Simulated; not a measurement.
## The vacancy V_F in Rb2SiF6 (Fm-3m) at charge 0

One charge state (0) of a vacancy in Rb2SiF6 (Fm-3m), run in a cell of 72 host atoms with 1 F taken out.

Calculated with an electronic-structure code; plane-wave PAW DFT, PBEsol and LDA; relaxation and single points of a defect supercell.

Report form: the programs' logs are mostly left out.

## 1. The starting structure

The cell holds 71 atoms: 16 Rb, 8 Si and 47 F. Its edges and angles: a = 11.901 Å, b = 11.901 Å, c = 11.901 Å, α = 60.0°, β = 60.0°, γ = 60.0°. It derives from Rb2SiF6 (space group Fm-3m). Nearest the centre at fractional (0.399, 0.399, 0.601): Si65 at 1.71 Å, F51 at 2.41 Å, F35 at 2.41 Å, F21 at 2.41 Å, F43 at 2.41 Å, Rb10 at 3.00 Å, Rb46 at 3.00 Å, Rb1 at 3.00 Å.

Coordinates:

```xyz
71
Lattice="0.0000 8.4154 8.4154 8.4154 0.0000 8.4154 8.4154 8.4154 0.0000" Properties=species:S:1:pos:R:3 pbc="T T T"
Rb    6.3115    6.3115    6.3115
Rb    2.1038    2.1038    2.1038
Si    0.0000    0.0000    0.0000
F     4.2077    6.7095    4.2077
F     4.2077    4.2077    1.7058
F     4.2077    4.2077    6.7095
F     4.2077    1.7058    4.2077
F     6.7095    4.2077    4.2077
F     1.7058    4.2077    4.2077
Rb   10.5192   10.5192    6.3115
Rb    6.3115    6.3115    2.1038
Si    4.2077    4.2077    0.0000
F     8.4154   10.9172    4.2077
F     8.4154    8.4154    1.7058
F     8.4154    5.9135    4.2077
F    10.9172    8.4154    4.2077
F     5.9135    8.4154    4.2077
Rb   10.5192    6.3115   10.5192
Rb    6.3115    2.1038    6.3115
Si    4.2077    0.0000    4.2077
F     8.4154    6.7095    8.4154
F     8.4154    4.2077    5.9135
F     8.4154    4.2077   10.9172
F     8.4154    1.7058    8.4154
F    10.9172    4.2077    8.4154
F     5.9135    4.2077    8.4154
Rb   14.7269   10.5192   10.5192
Rb   10.5192    6.3115    6.3115
Si    8.4154    4.2077    4.2077
F    12.6231   10.9172    8.4154
F    12.6231    8.4154    5.9135
F    12.6231    8.4154   10.9172
F    12.6231    5.9135    8.4154
F    15.1249    8.4154    8.4154
F    10.1212    8.4154    8.4154
Rb    6.3115   10.5192   10.5192
Rb    2.1038    6.3115    6.3115
Si    0.0000    4.2077    4.2077
F     4.2077   10.9172    8.4154
F     4.2077    8.4154    5.9135
F     4.2077    8.4154   10.9172
F     4.2077    5.9135    8.4154
F     6.7095    8.4154    8.4154
F     1.7058    8.4154    8.4154
Rb   10.5192   14.7269   10.5192
Rb    6.3115   10.5192    6.3115
Si    4.2077    8.4154    4.2077
F     8.4154   15.1249    8.4154
F     8.4154   12.6231    5.9135
F     8.4154   12.6231   10.9172
F     8.4154   10.1212    8.4154
F    10.9172   12.6231    8.4154
F     5.9135   12.6231    8.4154
Rb   10.5192   10.5192   14.7269
Rb    6.3115    6.3115   10.5192
Si    4.2077    4.2077    8.4154
F     8.4154   10.9172   12.6231
F     8.4154    8.4154   10.1212
F     8.4154    8.4154   15.1249
F     8.4154    5.9135   12.6231
F    10.9172    8.4154   12.6231
F     5.9135    8.4154   12.6231
Rb   14.7269   14.7269   14.7269
Rb   10.5192   10.5192   10.5192
Si    8.4154    8.4154    8.4154
F    12.6231   15.1249   12.6231
F    12.6231   12.6231   10.1212
F    12.6231   12.6231   15.1249
F    12.6231   10.1212   12.6231
F    15.1249   12.6231   12.6231
F    10.1212   12.6231   12.6231
```

Known beforehand: the electronic dielectric constant, 1.95, and the static one, 5.53, computed on the host (DFPT, PBEsol).

The cell's shortest repeat is 11.9 Å.

The run is spin-polarised, with the moment locked to 1 μB.

## 2. Relaxing the atoms, PBEsol

Random displacements of about 0.05 Å break the site symmetry at the start, so that the relaxation can reach a distorted minimum if there is one. Forces are taken at one point at (¼, ¼, ¼). The electron count is odd, so at least one spin is unpaired; this run locks the moment at 1 μB.

Contents of q0_M1.relax/input.yaml:

```yaml
crystal:
  lattice:
    - [0.0, 4.20768882, 4.20768882]
    - [4.20768882, 0.0, 4.20768882]
    - [4.20768882, 4.20768882, 0.0]
  atoms:
    - { symbol: Rb, position: [0.75, 0.75, 0.75] }
    - { symbol: Rb, position: [0.25, 0.25, 0.25] }
    - { symbol: Si, position: [0.0, 0.0, 0.0] }
    - { symbol: F, position: [0.79729452, 0.20270548, 0.79729452] }
    - { symbol: F, position: [0.20270548, 0.20270548, 0.79729452] }
    - { symbol: F, position: [0.79729452, 0.79729452, 0.20270548] }
    - { symbol: F, position: [0.20270548, 0.79729452, 0.20270548] }
    - { symbol: F, position: [0.20270548, 0.79729452, 0.79729452] }
    - { symbol: F, position: [0.79729452, 0.20270548, 0.20270548] }
  supercell: [2, 2, 2]
  defects: [{ vacancy: 14 }]
basis:
  ecutwfc: 420
  xc_grid: 2
hamiltonian:
  xc: pbesol
kpoints:
  mp_grid: { grid: [1, 1, 1], shift: [0.25, 0.25, 0.25] }
magnetization:
  spin_polarized: true
  initial_magnetization: 1
  spin_locking: { lock_magnetization: hard }
scf:
  occupations: { method: fixed }
  max_iter: 60
output:
  forces: true
  charged_corrections: { epsilon: 1.95, static_epsilon: 5.53 }
relax:
  f_tol: 0.02
  max_steps: 80
  random_displacement: { amplitude: 0.05, seed: 335 }
checkpoint:
  write: "../q0_M1.relax.run"
  compress: false
  write_wavefunctions: true
  write_every: 100000
```

Run with:

```console
$ dft run input.yaml --threads 4 --pin off --max-ram 6594MiB --backend cpu --events-out ev --progress --plain --runs-dir out
```

It took 3.3 min on 4 threads of Intel Xeon Platinum 8488C (Sapphire Rapids), shared host; peak memory 4.1 GiB.

Relaxation path:

```csv
step,energy less that of the first step (eV),largest force component (eV/Å)
1,0.0000,2.3592
2,-0.5607,1.3279
3,-0.8013,0.9775
4,-0.9965,0.0526
5,-0.9965,0.0527
6,-1.0087,0.0093
```

The atoms that moved most (Å, from the sites as typed, ahead of the random displacement, the mean shift of all atoms taken out):

```csv
atom,dx,dy,dz,length
F43,-0.029,-0.002,-0.063,0.069
F21,0.001,-0.027,-0.053,0.059
F51,-0.004,0.028,-0.048,0.056
F58,-0.013,-0.001,-0.054,0.055
Si65,-0.001,0.001,-0.050,0.050
F35,0.027,0.003,-0.038,0.047
F17,0.001,0.006,0.033,0.034
Rb1,-0.022,-0.024,0.007,0.033
```

The largest force component ends at 0.0093 eV/Å, within the tolerance of 0.02 eV/Å. The energy fell by 1.01 eV, counted from the randomly displaced start.

The atoms nearest to the centre after the run:

```csv
atom,distance (Å)
Si65,1.655
F43,2.387
F51,2.396
F21,2.397
F35,2.406
Rb10,3.028
Rb46,3.029
Rb28,3.033
Rb1,3.034
```

## 3. Single point

This run also reports how far each state near the gap is spread, and the spin density at the nuclei.

Contents of q0_M1.point/input.yaml:

```yaml
crystal:
  checkpoint: "../q0_M1.relax.run"
  host: checkpoint
basis:
  ecutwfc: 420
  xc_grid: 2
hamiltonian:
  xc: pbesol
kpoints:
  mp_grid: { grid: [1, 1, 1], shift: [0.25, 0.25, 0.25] }
magnetization:
  spin_polarized: true
  initial_magnetization: 1
  spin_locking: { lock_magnetization: hard }
scf:
  occupations: { method: fixed }
  max_iter: 60
output:
  forces: true
  eigenvalues: true
  charged_corrections:
    epsilon: 1.95
    static_epsilon: 5.53
    defect_position: [0.398113, 0.398113, 0.601887]
  eigenstates: { localisation: true }
  populations: true
  efg: {}
  band_densities: [{ bands: [v1, v1] }, { bands: [c1, c1] }]
  write_density: true
  write_potential: true
  volumetric_format: npy
checkpoint:
  read: "../q0_M1.relax.run"
  write: "../q0_M1.point.run"
  compress: false
  write_wavefunctions: false
  write_every: 100000
```

Wall time 49 s (4 threads); peak memory 3.7 GiB; 3 min of CPU time.

States next to the filling edge at the first k-point, on the run's own zero (eigenstates.tsv). The participation number counts the atoms that a state is spread over, of 71; bands count from 0.

```csv
spin,band,energy (eV),occupation,participation,largest share on,share
down,246,0.663,1.00,20.1,F14,0.10
down,247,0.664,1.00,21.7,F14,0.09
down,248,0.677,1.00,30.1,F5,0.06
down,249,0.679,1.00,33.3,F67,0.05
down,250,0.682,1.00,19.1,F69,0.06
down,251,0.718,1.00,7.1,F43,0.18
down,252,7.234,0.00,6.9,Si65,0.33
down,253,8.418,0.00,52.4,Si65,0.08
down,254,9.385,0.00,64.6,F15,0.02
down,255,9.752,0.00,37.1,F16,0.07
down,256,9.902,0.00,53.3,Rb28,0.03
up,247,0.664,1.00,21.1,F14,0.09
up,248,0.676,1.00,29.9,F5,0.06
up,249,0.678,1.00,29.1,F69,0.04
up,250,0.679,1.00,33.1,F67,0.05
up,251,0.689,1.00,27.5,F43,0.07
up,252,5.677,1.00,3.9,Si65,0.47
up,253,8.271,0.00,67.7,Si65,0.02
up,254,9.325,0.00,58.0,F15,0.04
up,255,9.622,0.00,32.9,Rb10,0.07
up,256,9.869,0.00,49.1,Rb28,0.04
up,257,9.992,0.00,51.0,F5,0.04
```

Under PBEsol at one point at (¼, ¼, ¼), the highest filled state is spin up, spread over 4 of 71 atoms, and the lowest empty one, 1.56 eV above it, is spin down, spread over 7 of 71 atoms.

Löwdin populations of the atoms near the centre, and their excess over far atoms of the same element, which can also hold differences between inequivalent host sites (the log counts sites from 0):

```csv
atom,distance from the centre (Å),electrons,excess
Si65,1.65,2.580,0.385
F43,2.39,7.529,0.001
F51,2.40,7.529,0.001
F21,2.40,7.529,0.001
F35,2.41,7.529,0.001
Rb10,3.03,8.146,0.022
Rb46,3.03,8.148,0.023
Rb28,3.03,8.148,0.024
```

The largest moments in the atoms' spheres: Si65 0.09, F51 0.04, F35 0.04, F21 0.04, F43 0.04, Rb10 0.01 μB.

Isotropic hyperfine couplings from the contact spin densities (Fermi contact term with core polarisation, no dipolar part), the largest:

```csv
atom,isotope,distance from the centre (Å),contact spin density (e/Å³),A (MHz)
Si65,29Si,1.65,7.43,-978.6
F35,19F,2.41,0.797,497.0
F21,19F,2.40,0.797,496.9
F43,19F,2.39,0.796,496.1
F51,19F,2.40,0.796,496.0
F58,19F,3.36,0.0671,41.9
Rb28,85Rb,3.03,0.516,33.1
Rb10,85Rb,3.03,0.509,32.6
Rb46,85Rb,3.03,0.501,32.2
Rb1,85Rb,3.03,0.465,29.8
```

Spin density in the ac plane at fractional y = 0.399, through the centre, with atoms of Rb and F within 0.45 Å of it.

Values in e/Å³, 13 rows by 16 columns, each cell a mean:
```
0.00 0.00 0.00 0.00 0.00 0.00 0.00 0.00 0.00 0.00 0.00 0.00 0.00 0.00 0.00 0.00
0.00 0.00 0.00 0.00 0.00 0.00 0.00 0.00 0.00 0.00 0.00 0.00 0.00 0.00 0.00 0.00
0.00 0.00 0.00 0.00 0.00 0.00 0.00 0.00 0.00 0.00 0.00 0.00 0.00 0.00 0.00 0.00
0.00 0.00 0.00 0.00 0.01 0.01 0.01 0.00 0.00 0.00 0.00 0.00 0.00 0.00 0.00 0.00
0.00 0.00 0.00 0.00 0.01 0.03 0.06 0.06 0.01 0.05 0.01 0.00 0.00 0.00 0.00 0.00
0.00 0.00 0.00 0.00 0.00 0.02 0.08 0.16 0.07 0.07 0.02 0.00 0.00 0.00 0.00 0.00
0.00 0.00 0.00 0.00 0.00 0.00 0.02 0.05 0.04 0.00 0.00 0.00 0.00 0.00 0.00 0.00
0.00 0.00 0.00 0.00 0.00 0.00 0.00 0.00 0.01 0.10 0.01 0.00 0.00 0.00 0.00 0.00
0.00 0.00 0.00 0.00 0.00 0.00 0.00 0.00 0.00 0.01 0.02 0.00 0.00 0.00 0.00 0.00
0.00 0.00 0.00 0.00 0.00 0.00 0.00 0.00 0.00 0.00 0.00 0.00 0.00 0.00 0.00 0.00
0.00 0.00 0.00 0.00 0.00 0.00 0.00 0.00 0.00 0.00 0.00 0.00 0.00 0.00 0.00 0.00
0.00 0.00 0.00 0.00 0.00 0.00 0.00 0.00 0.00 0.00 0.00 0.00 0.00 0.00 0.00 0.00
0.00 0.00 0.00 0.00 0.00 0.00 0.00 0.00 0.00 0.00 0.00 0.00 0.00 0.00 0.00 0.00
```
Columns run along a (11.9 Å), rows up along c (11.9 Å). Atoms in or near the plane, at fractional coordinates: Rb at (0.37, 0.37), F at (0.40, 0.10), F at (0.10, 0.10), F at (0.10, 0.40), Rb at (0.37, 0.88), F at (0.10, 0.60), F at (0.10, 0.90), Rb at (0.87, 0.38), F at (0.90, 0.10), F at (0.60, 0.10), F at (0.60, 0.40), Rb at (0.88, 0.87), F at (0.90, 0.60), F at (0.60, 0.61) and more.

Electrostatic potential energy in the ac plane at fractional y = 0.399, through the centre, with atoms of Rb and F within 0.45 Å of it. With pseudopotentials it is smooth inside the atoms' cores, unlike the true potential.

Values in eV, 13 rows by 16 columns, each cell a mean:
```
  0 -18   2   7  -2 -18  -2   7   0 -18   3   7  -2 -16  -1   7
  5 -24 -19   8  -4 -58 -53  -2   5 -25 -18   8  -4 -59 -52  -2
  7   8   7   9   7  -8 -30  -5   7   8   7   9   7 -10 -32  -5
  8   9   9   9   9   8   6   6   8   9   9   9   9   8   6   6
  1 -20   2   9   9   9   9   7  -1 -22   2   9   9  -5 -19   4
 -1 -22 -18   9   8   9   9   4  -2 -22 -14   9   8   4 -24 -12
  1  -1   6   7   4   3   7   7   0  -1   6   7   4   3   6   6
  0 -35  -9   7  -7 -45 -23   5  -1 -35  -8   7  -8 -48 -24   5
  7  -3  -6   8   2 -40 -59  -7   7  -3  -5   8   2 -38 -57  -6
  7   9   9   9   8   4  -4   1   7   9   9   9   8   5  -3   2
  6   2   9   9   9   5   2   7   6   2   9   9   9   5   2   7
 -2 -35 -13   9   9  -5 -36  -7  -1 -35 -13   9   9  -5 -36  -7
 -1  -5  -3   8   7   7  -2  -2  -1  -5  -4   8   7   7  -2  -2
```
Columns run along a (11.9 Å; values clipped at the 3rd and 97th percentile), rows up along c (11.9 Å). Atoms in or near the plane, at fractional coordinates: Rb at (0.37, 0.37), F at (0.40, 0.10), F at (0.10, 0.10), F at (0.10, 0.40), Rb at (0.37, 0.88), F at (0.10, 0.60), F at (0.10, 0.90), Rb at (0.87, 0.38), F at (0.90, 0.10), F at (0.60, 0.10), F at (0.60, 0.40), Rb at (0.88, 0.87), F at (0.90, 0.60), F at (0.60, 0.61) and more.

Valence density in the ac plane at fractional y = 0.399, through the centre, with atoms of Rb and F within 0.45 Å of it. It is the smooth field of the valence electrons, not physical close to the nuclei.

Ten steps, logarithmic in the rise over the least value, from '0' (0 e/Å³) to '9' (11 e/Å³), each cell a mean:
```
2455311012333111124553110123321111
2589741013565431125897410135554211
1479973113566653114799631135666531
0136763102456664211367631024666642
1001221100135554210012211001355542
0000000000002232100000000000123332
1110000000000001111100000000111111
2343100000000000124432000001344211
2588631000000111136886310002588742
2489963000000112225899630001479974
2246864100000012223467631000136764
2223332100000001222233321000012333
2455311012332100134543110123321111
2589741013555421136897310135554211
1479963113566653114899631135666531
0136763102466664211467531024666642
0001221000135654210012210001355542
0000000000012333200000000000123321
1110000000011111111100000000111110
2343200000134321123431000001343211
2588631000257874225886310002578742
2489963000147997424899630001479974
2246763100013676422467641000136764
2223332100001233322233321000012333
```
Columns run along a (11.9 Å), rows up along c (11.9 Å). Atoms in or near the plane, at fractional coordinates: Rb at (0.37, 0.37), F at (0.40, 0.10), F at (0.10, 0.10), F at (0.10, 0.40), Rb at (0.37, 0.88), F at (0.10, 0.60), F at (0.10, 0.90), Rb at (0.87, 0.38), F at (0.90, 0.10), F at (0.60, 0.10), F at (0.60, 0.40), Rb at (0.88, 0.87), F at (0.90, 0.60), F at (0.60, 0.61) and more.

## 4. Single point, LDA

LDA on the same structure is run to see how far the result rests on the functional, though not on the errors that semilocal functionals share.

Contents of q0_M1.lda/input.yaml:

```yaml
crystal:
  checkpoint: "../q0_M1.relax.run"
  host: checkpoint
basis:
  ecutwfc: 420
  xc_grid: 2
hamiltonian:
  xc: lda
kpoints:
  mp_grid: { grid: [1, 1, 1], shift: [0.25, 0.25, 0.25] }
magnetization:
  spin_polarized: true
  initial_magnetization: 1
  spin_locking: { lock_magnetization: hard }
scf:
  occupations: { method: fermi_dirac, width: 0.01 }
  max_iter: 60
output:
  forces: true
  eigenvalues: true
  charged_corrections:
    epsilon: 1.95
    static_epsilon: 5.53
    defect_position: [0.398113, 0.398113, 0.601887]
checkpoint:
  write: "../q0_M1.lda.run"
  compress: false
  write_wavefunctions: false
  write_every: 100000
```

The job ended after 63 s (4 threads; peak memory 3.7 GiB).

Under LDA at one point at (¼, ¼, ¼) the largest force component on this structure is 0.36 eV/Å, so it isn't at rest in these settings. Filled and empty levels lie 1.12 eV apart, against 1.56 eV under PBEsol at the same k-points.

The largest moments in the atoms' spheres: Si65 0.09, F51 0.05, F35 0.05, F21 0.05, F43 0.05, Rb10 0.01 μB.

## 5. A twin run

A result that moves with a numerical setting isn't converged in it, so settings are changed against the first run's last step.

Contents of q0_M1.try0/input.yaml:

```yaml
crystal:
  lattice:
    - [0.0, 8.41537765, 8.41537765]
    - [8.41537765, 0.0, 8.41537765]
    - [8.41537765, 8.41537765, 0.0]
  atoms:
    - { symbol: Rb, position: [0.37488928, 0.37581028, 0.37185981] }
    - { symbol: Rb, position: [0.12502735, 0.12561912, 0.12470594] }
[... 7 atom lines left out ...]
    - { symbol: Rb, position: [0.37494426, 0.3756542, 0.87698543] }
[... 4 atom lines left out ...]
    - { symbol: F, position: [0.10231757, 0.39995022, 0.59961531] }
[... 1 atom line left out ...]
    - { symbol: F, position: [0.40050417, 0.1033659, 0.59974524] }
[... 3 atom lines left out ...]
    - { symbol: F, position: [0.39347085, 0.60018226, 0.40019856] }
[... 6 atom lines left out ...]
    - { symbol: Rb, position: [0.1226414, 0.62800103, 0.62459444] }
[... 6 atom lines left out ...]
    - { symbol: F, position: [0.39456831, 0.60079253, 0.60534982] }
[... 7 atom lines left out ...]
    - { symbol: F, position: [0.59886324, 0.39360264, 0.40053315] }
[... 2 atom lines left out ...]
    - { symbol: Rb, position: [0.62768696, 0.12301862, 0.62482751] }
[... 4 atom lines left out ...]
    - { symbol: F, position: [0.59998551, 0.39418699, 0.60567602] }
[... 6 atom lines left out ...]
    - { symbol: F, position: [0.59845923, 0.59777309, 0.40095131] }
[... 6 atom lines left out ...]
    - { symbol: Si, position: [0.49673841, 0.4971845, 0.50293086] }
[... 5 atom lines left out ...]
    - { symbol: F, position: [0.89915314, 0.60231163, 0.60065636] }
  host:
    repeats: [2, 2, 2]
    atoms:
      - { symbol: Rb, position: [0.75, 0.75, 0.75] }
      - { symbol: Rb, position: [0.25, 0.25, 0.25] }
      # ... 7 more atoms of the perfect host
basis:
  ecutwfc: "300 eV"
  xc_grid: 2
hamiltonian:
  xc: pbesol
kpoints:
  mp_grid: { grid: [1, 1, 1], shift: [0.0, 0.0, 0.0] }
magnetization:
  spin_polarized: true
  initial_magnetization: 1
  spin_locking: { lock_magnetization: hard }
scf:
  occupations: { method: fixed }
  max_iter: 60
output:
  forces: true
  eigenvalues: true
  charged_corrections:
    epsilon: 1.95
    static_epsilon: 5.53
    defect_position: [0.398113, 0.398113, 0.601887]
```

The job ended after 20 s (4 threads; peak memory 1.6 GiB).

The run converged with other settings, drawn as a test and not checked for convergence; the results below rest on the first set.

What was changed: basis.ecutwfc = "300 eV" (was 420) and kpoints.mp_grid.shift = [0.0, 0.0, 0.0] (was [0.25, 0.25, 0.25]).

Its energy stands 28.645 eV above that of the sound run.

## 6. One more run at this charge

The first relaxation is repeated from another random start, with a change in its input.

Contents of q0_M1.try2/input.yaml:

```yaml
crystal:
  lattice:
    - [0.0, 4.20768882, 4.20768882]
    - [4.20768882, 0.0, 4.20768882]
    - [4.20768882, 4.20768882, 0.0]
  atoms:
    - { symbol: Rb, position: [0.75, 0.75, 0.75] }
    - { symbol: Rb, position: [0.25, 0.25, 0.25] }
    - { symbol: Si, position: [0.0, 0.0, 0.0] }
    - { symbol: F, position: [0.79729452, 0.20270548, 0.79729452] }
    - { symbol: F, position: [0.20270548, 0.20270548, 0.79729452] }
    - { symbol: F, position: [0.79729452, 0.79729452, 0.20270548] }
    - { symbol: F, position: [0.20270548, 0.79729452, 0.20270548] }
    - { symbol: F, position: [0.20270548, 0.79729452, 0.79729452] }
    - { symbol: F, position: [0.79729452, 0.20270548, 0.20270548] }
  supercell: [2, 2, 2]
  defects: [{ vacancy: 14 }]
basis:
  ecutwfc: 420
  xc_grid: 2
hamiltonian:
  xc: pbesol
kpoints:
  mp_grid: { grid: [1, 1, 1], shift: [0.25, 0.25, 0.25] }
magnetization:
  spin_polarized: true
  initial_magnetization: 1
  spin_locking: { lock_magnetization: hard }
scf:
  occupations: { method: fixed }
  max_iter: 60
output:
  forces: true
  charged_corrections:
    epsilon: 1.95
    static_epsilon: 5.53
    defect_position: [0.398113, 0.398113, 0.601887]
relax:
  f_tol: 0.05
  max_steps: 40
  random_displacement: { amplitude: 0.05, seed: 436 }
```

Elapsed: 1.9 min, on 4 threads; peak memory 3.8 GiB.

What was changed: loose forces. The energy moves by 0.4 meV alone, so this change doesn't matter here.

## 7. Outcome

| Quantity | Value |
| --- | --- |
| charge | 0 |
| total moment | 1.00 μB, locked in the input |
| energy gained in the first finished relaxation of this state as set up | 1.01 eV, from the randomly displaced start |
| largest displacement from the ideal sites (PBEsol) | 0.07 Å |
| atoms nearest to the centre (PBEsol) | Si 1.65, F 2.39, F 2.40, F 2.40, F 2.41, Rb 3.03, Rb 3.03, Rb 3.03, Rb 3.03 Å |
| highest filled state at the first k-point | spin up, spread over 4 of 71 atoms |
| lowest empty state at the first k-point | 1.56 eV above it, spin down, spread over 7 of 71 atoms |
| largest contact hyperfine coupling | -979 MHz (29Si, Si65) |

**Reading.** At charge 0 the cell relaxes by 1.01 eV from its start (a figure that depends in part on that start) in its first finished relaxation; after the last one (PBEsol) atoms stand up to 0.07 Å from the ideal sites; at the first k-point the highest filled state is spread over 4 of 71 atoms and the lowest empty one lies 1.56 eV above it. place-levels (PBEsol) holds charge 0 at 1 μB, and puts (+1/0) at 5.46 eV and (0/−1) at 6.13 eV above the valence top, with a gap of 7.26 eV. The energy fell by 1.009 eV from the randomly displaced start; against the sites as typed, F43 ends farthest off, by 0.07 Å, once the mean shift is taken out. What this leaves open: one k-point off the zone centre stands for the whole zone; PBEsol makes the gap too small and tends to spread out bound carriers.

[Logs are printed without paths, hosts, clocks, repeated set-up lines and the standing remarks that a program may print on its own settings, such as how far it seeks lower states.]

[Hosts, paths, dates, database ids (printed as entryN), source tags and the programs' standing remarks are cut or masked in the printed files.]

[A defect's name tells the site on which it was built; relaxed atoms can leave that site.]

[For some hosts the program warned that the k-mesh of the response run may be too coarse for force constants and the static dielectric constant; such warnings are not shown here.]
